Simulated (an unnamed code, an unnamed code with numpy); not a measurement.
## AlN: Seebeck coefficient, 600 K against p-type doping, fitted and tested on a withheld row

System: AlN, 1 Al and 1 N in the cell, space group Fm-3m. Cell as run: a = 2.831, b = 2.831, c = 2.831 Å, angles 60.0, 60.0, 60.0°, 2 atoms. From the study “Band extrema and thermoelectric coefficients of AlN”.

Method: DFT LDA, scalar-relativistic, plane waves, norm-conserving pseudopotentials (unnamed code). Settings shared by all rows: cutoff 1142.88 eV. Semilocal functionals usually give gaps that are too small, and light masses that are too light along with them. Without spin–orbit coupling the valence top is threefold; the coupling would split off one band and change the heavy-hole masses.

Boltzmann transport in rigid bands with a constant relaxation time, without phonon drag. Mean of the diagonal.

The table, with one value held back:

```csv
p-type doping (cm⁻³),"Seebeck coefficient, 600 K (μV/K)"
1.000e17,933.1
1.000e18,734.7
3.000e18,640.0
1.000e19,?
3.000e19,441.9
1.000e20,339.1
3.000e20,247.0
1.000e21,153.3
```

What Seebeck coefficient, 600 K should the row at p-type doping = 1.000e19 cm⁻³ hold? Fit a suitable law to the other rows.

**Law.** For a non-degenerate semiconductor the Seebeck coefficient moves by (k/e) ln 10 = 198 μV/K for each decade of carriers, a straight line in log10 n. Only rows with |S| over 200 μV/K (a picked bound, near the onset of degeneracy) and past any maximum of |S| are used. In symbols, S = c0 + c1 log10 n, with Seebeck coefficient, 600 K in μV/K.

**Fit.** Least squares on 6 rows: the means are 18.9052 for log10 n and 555.967 for the value; the sums about the means are Sxx = 8.62863 and Sxy = -1704.57. So c1 = Sxy/Sxx = -197.548 and c0 = 555.967 − c1 × 18.9052 = 4290.65.

| p-type doping (cm⁻³) | log10 n | computed | fit | computed − fit |
| --- | --- | --- | --- | --- |
| 1.000e17 | 17 | 933.1 | 932.33 | 0.77 |
| 1.000e18 | 18 | 734.7 | 734.79 | -0.09 |
| 3.000e18 | 18.477 | 640.0 | 640.56 | -0.56 |
| 3.000e19 | 19.477 | 441.9 | 443.01 | -1.11 |
| 1.000e20 | 20 | 339.1 | 339.69 | -0.59 |
| 3.000e20 | 20.477 | 247.0 | 245.46 | 1.54 |

The slope is -198 μV/K a decade, 100 % of the non-degenerate 198.

**Prediction.** At p-type doping = 1.000e19 cm⁻³, log10 n = 19, so the law predicts 537.24 μV/K. The computed value is 536.4 μV/K, 0.84 below the prediction (0.2 % of it). The row lies between fitted rows, so this is an interpolation. The miss is about equal to the rms residual of the fit, 0.90.

Measured cost of this study's runs, whether or not they are used above (unnamed code, LDA, AlN, 2 atoms, cutoff 1142.9 eV), all on 4 threads of Arm Neoverse V1, shared host:

| run | k-mesh | dense mesh | runs | wall time |
| --- | --- | --- | --- | --- |
| SCF | 8×8×8 | – | 1 | 0.41 s |
| cell relaxation | 8×8×8 | – | 1 | 1.9 s |
| cell relaxation | 10×10×10 | – | 2 | 1.1 to 1.2 s each |
| SCF, dense-mesh levels and bands, from a saved state | 10×10×10 | 22×22×22 | 1 | 2.8 s |
| SCF and states at listed k-points, from a saved state | 10×10×10 | – | 1 | 1.3 s |

Each time is that of one step. Some steps read the files of earlier runs, which need not all be listed here.

[Launcher and loader lines and one remark on files are left out of these logs.]

[Logs are printed without paths, hosts, clocks, repeated set-up lines and the standing remarks that a program may print on its own settings, such as how far it seeks lower states.]

[Hosts, paths, dates, database ids (printed as entryN), source tags and the programs' standing remarks are cut or masked in the printed files.]
